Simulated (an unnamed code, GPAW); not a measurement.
# Ba3TiO (model structure): convergence and level of theory in optics, part 2 of 2

Settings are changed, step by step, from a base run on Ba3TiO (model structure). The structure is a model built here, which may or may not match a known phase. It was built so: All Sn replaced by Ti and Sr replaced by Ba in the Pm-3m structure of Sr3SnO. The cell is first relaxed with the unnamed code.

GPAW 26.7.0; DFT, PBE, plane-wave PAW (GPAW data sets), scalar-relativistic, RPA, optical limit.

So far. Step 6 (ALDA kernel): The centre of weight of the strongest loss peak goes from 9.60 to 9.55 eV. Step 7 (Local-field cutoff, 130 eV): The centre of weight of the strongest loss peak goes from 9.60 to 9.67 eV.

### Step 8. Tetrahedron sum

Another way to do the sum over the zone.

File df.py:

```python
from gpaw.response.df import DielectricFunction

df = DielectricFunction('full.gpw', frequencies={'type': 'nonlinear', 'domega0': 0.03, 'omega2': 8},
                        ecut=50,
                        eta=0.15,
                        nbands=77,
                        integrationmode='tetrahedron integration',
                        rate=0.05,
                        txt='df.txt')
for direction in ['x']:
    df.get_dielectric_function(xc='RPA', direction=direction, filename=f'df_{direction}.csv')
```

On the command line:

```sh
$ OMP_NUM_THREADS=1 python df.py
```

Numbers of over 12 decimals in the logs are rounded to 6 here.

The log of the run:

```text
Using integrator: TetrahedronIntegrator
NonLinearFrequencyDescriptor(from 0.000 to 77.986 eV, 517 points)
Nonperiodic BCs:  [False False False]
Using integrator: TetrahedronIntegrator
NonLinearFrequencyDescriptor(from 0.000 to 77.986 eV, 517 points)
Nonperiodic BCs:  [False False False]
Using integrator: TetrahedronIntegrator

Calculating chi0 body with:
    Ground state adapter containing:
    Number of spins: 1
    Number of kpoints: 216
    Number of irreducible kpoints: 20
    Number of completely occupied states: 21
    Number of partially occupied states: 29

[...]
In total 48 allowed symmetries.

20 groups of equivalent kpoints. 90.740741% reduction.

Calculating drude chi0 with:
    Number of frequency points:517
    Plasma frequency decay rate: 0.05 eV

    Ground state adapter containing:
    Number of spins: 1
    Number of kpoints: 216
    Number of irreducible kpoints: 20
    Number of completely occupied states: 21
    Number of partially occupied states: 29

Symmetries of q_c:
    Direct symmetries (Uq -> q): 48
    Indirect symmetries (TUq -> q): 0
In total 48 allowed symmetries.

20 groups of equivalent kpoints. 90.740741% reduction.

Plasma frequency:
[[2.4+0.j 0. -0.j 0. +0.j]
 [0. +0.j 2.4+0.j 0. +0.j]
 [0. +0.j 0. +0.j 2.4+0.j]]
```

Numbers from this step:

| Quantity | Value |
| --- | --- |
| centre of weight of the strongest loss peak in the window | 9.763 eV |

The tetrahedron sum gives smoother curves; where it departs from the point sum, at least one of the two isn't converged on this mesh.

The runs together. The Im ε by photon energy; read off at these points:

```
photon energy (eV)  base run  tetrahedron sum
               0.5      58.5             70.8
               1.0      27.4             31.9
               1.5      17.0             19.6
               2.0      7.49             8.04
               2.5      6.70             6.91
               3.0      3.90             4.52
               3.5      3.52             3.38
               4.0      2.85             2.55
               4.5      2.35             2.51
               5.0      2.83             3.08
               5.5      2.36             2.32
               6.0      2.14             2.15
               6.5      2.28             2.27
               7.0      1.64             1.65
               7.5      1.86             1.90
               8.0      1.78             1.71
               8.5      1.24             1.31
               9.0     0.819            0.969
               9.5     0.812            0.778
              10.0     0.680            0.692
              10.5     0.609            0.572
              11.0     0.453            0.468
              11.5     0.513            0.525
              12.0     0.626            0.625
              12.5     0.695            0.631
              13.0     0.781            0.788
              13.5     0.560            0.617
              14.0     0.662            0.649
              14.5     0.731            0.714
```

The centre of weight of the strongest loss peak goes from 9.60 to 9.76 eV.

### Step 9. Coarser mesh, 4×4×4

A change of the response mesh tests the sum over the zone.

This step: DFT, PBE, plane-wave PAW (GPAW data sets), scalar-relativistic, bands at fixed density (GPAW 26.7.0).

File nscf.py:

```python
from ase.dft.bandgap import bandgap
from gpaw import GPAW, FermiDirac

calc = GPAW('gs.gpw').fixed_density(kpts={'size': (4, 4, 4), 'gamma': True}, nbands=83, convergence={'bands': 77},
                                    occupations=FermiDirac(0.05), txt='nscf.txt')
print('gap (eV)', bandgap(calc, output=None)[0])
print('direct gap (eV)', bandgap(calc, direct=True, output=None)[0])
print('top band over the Fermi level (eV)', min(calc.get_eigenvalues(kpt=k)[76] for k in range(len(calc.get_ibz_k_points()))) - calc.get_fermi_level())
calc.write('full.gpw', mode='all')
```

On the command line:

```sh
$ OMP_NUM_THREADS=1 python nscf.py
```

The log of the run:

```text
Diagonalizing LCAO Hamiltonian
Converting LCAO to pw mode
convergence criteria:
- Maximum integral of absolute [eigenst]ate change: 4e-08 eV^2 / valence electron
maximum number of iterations: 150

SCF iterations
|iter     |      energy | eigst |  dens |
|iter:   1||             | +3.48 |       |
|iter:   2||             | +2.27 |       |
|iter:   3||             | +1.36 |       |
[...]
|iter:  17||             | -6.91 |       |
|iter:  18||             | -7.25 |       |
|iter:  19||             | -7.60c|       |
SCF steps: 19
  __  _  _
 | _ |_)|_||  |
 |__||  | ||/\| - 26.7.0

Versions:
  Python: 3.12.14
  ASE:    3.29.0
  Numpy:  2.5.5
  Scipy:  1.18.1
  Libxc:  7.0.0

Input parameters:
  mode=PW(ecut=500.0),
  convergence={'bands': 77},
  gpts=array([30, 30, 30]),
  kpts=MonkhorstPack(size=(4, 4, 4), gamma=True),
  maxiter=150,
  nbands=83,
  occupations=Occupations(name='fermi-dirac', width=0.05, fixmagmom=False),
  parallel={},
  xc=XC(name='PBE')

--- standard output ---
gap (eV) 0.0
direct gap (eV) 0.0
top band over the Fermi level (eV) 18.784115
```

### Step 10. Dielectric function on the coarser mesh, 4×4×4

The spectrum is a sum over the zone, so the mesh is the first thing to converge.

This step: DFT, PBE, plane-wave PAW (GPAW data sets), scalar-relativistic, RPA, optical limit (GPAW 26.7.0).

df.py, as its differences from that of step 8:

```diff
@@ -6,3 +6,2 @@
                         nbands=77,
-                        integrationmode='tetrahedron integration',
                         rate=0.05,
```

On the command line:

```sh
$ OMP_NUM_THREADS=1 python df.py
```

The log of the run:

```text
Using integrator: PointIntegrator
NonLinearFrequencyDescriptor(from 0.000 to 77.986 eV, 517 points)
Nonperiodic BCs:  [False False False]
Using integrator: PointIntegrator
NonLinearFrequencyDescriptor(from 0.000 to 77.986 eV, 517 points)
Nonperiodic BCs:  [False False False]
Using integrator: PointIntegrator

Calculating chi0 body with:
    Ground state adapter containing:
    Number of spins: 1
    Number of kpoints: 64
    Number of irreducible kpoints: 10
    Number of completely occupied states: 21
    Number of partially occupied states: 29

[...]
Integral kind: spectral function wings

Calculating drude chi0 with:
    Number of frequency points:517
    Plasma frequency decay rate: 0.05 eV

    Ground state adapter containing:
    Number of spins: 1
    Number of kpoints: 64
    Number of irreducible kpoints: 10
    Number of completely occupied states: 21
    Number of partially occupied states: 29

Symmetries of q_c:
    Direct symmetries (Uq -> q): 48
    Indirect symmetries (TUq -> q): 0
In total 48 allowed symmetries.

10 groups of equivalent kpoints. 84.375% reduction.

Integral kind: intraband
Plasma frequency:
[[2.4+0.j 0. +0.j 0. +0.j]
 [0. +0.j 2.4+0.j 0. +0.j]
 [0. +0.j 0. +0.j 2.4+0.j]]
```

Numbers from this step:

```
centre of weight of the strongest loss peak in the window : 9.540 eV
```

The sum runs over mesh points 0.29 Å⁻¹ apart with no interpolation, so peaks are partly noise of the mesh, and the Drude plasma energy, a sum over the Fermi surface, isn't converged.

The runs together. Im ε against photon energy; read off at these points:

```
photon energy (eV)  base run  dielectric function on the coarser mesh, 4×4×4
               0.5      58.5                                            51.8
               1.0      27.4                                            25.8
               1.5      17.0                                            16.2
               2.0      7.49                                            8.34
               2.5      6.70                                            6.05
               3.0      3.90                                            3.69
               3.5      3.52                                            3.64
               4.0      2.85                                            3.01
               4.5      2.35                                            2.16
               5.0      2.83                                            2.52
               5.5      2.36                                            2.73
               6.0      2.14                                            2.24
               6.5      2.28                                            2.69
               7.0      1.64                                            1.98
               7.5      1.86                                            1.67
               8.0      1.78                                            1.18
               8.5      1.24                                            1.11
               9.0     0.819                                            1.12
               9.5     0.812                                           0.833
              10.0     0.680                                           0.831
              10.5     0.609                                           0.566
              11.0     0.453                                           0.397
              11.5     0.513                                           0.491
              12.0     0.626                                           0.544
              12.5     0.695                                           0.769
              13.0     0.781                                           0.846
              13.5     0.560                                           0.539
              14.0     0.662                                           0.611
              14.5     0.731                                           0.663
```

The centre of weight of the strongest loss peak goes from 9.60 to 9.54 eV.

### Step 11. Runs side by side

The series side by side:

| no. | run | centre of weight of the strongest loss peak in the window (eV) |
| --- | --- | --- |
| 1 | dielectric function, RPA | 9.604 |
| 2 | ALDA kernel | 9.551 |
| 3 | local-field cutoff, 130 eV | 9.669 |
| 4 | tetrahedron sum | 9.763 |
| 5 | dielectric function on the coarser mesh, 4×4×4 | 9.540 |

### Step 12. Summary of results

```json
{"centre of weight of the strongest loss peak in the window, first axis": "9.60 eV"}
```

What this shows: The centre of weight of the loss peak moves most in “tetrahedron sum” (+2 %). It changes by under 1 % in “local-field cutoff, 130 eV”, “dielectric function on the coarser mesh, 4×4×4” and “ALDA kernel”. The carriers' damping of 0.05 eV is typed, not computed; it shapes the response at the lowest energies. The run has no spin polarisation; magnetic order or correlation, untested here, could change the spectrum. Spin-orbit coupling is left out although heavy atoms are present. In this version of GPAW the matrix elements of the optical limit are incomplete, which can lower ε − 1 by up to a tenth where first-row anions or d states rule, and shift it by more in d metals. GPAW's carrier term has the form −ωp²/(ω + i·rate)², which damps like twice the rate and fails at low energy, so the curves leave the lowest energies out. In the base run the sum runs over mesh points 0.19 Å⁻¹ apart with no interpolation, so peaks are partly noise of the mesh, and the Drude plasma energy, a sum over the Fermi surface, isn't converged.

[Machine, clock and banner lines and Python warnings are left out of the logs.]

[Logs are printed without paths, hosts, clocks, repeated set-up lines and the standing remarks that a program may print on its own settings, such as how far it seeks lower states.]

[Hosts, paths, dates, database ids (printed as entryN), source tags and the programs' standing remarks are cut or masked in the printed files.]
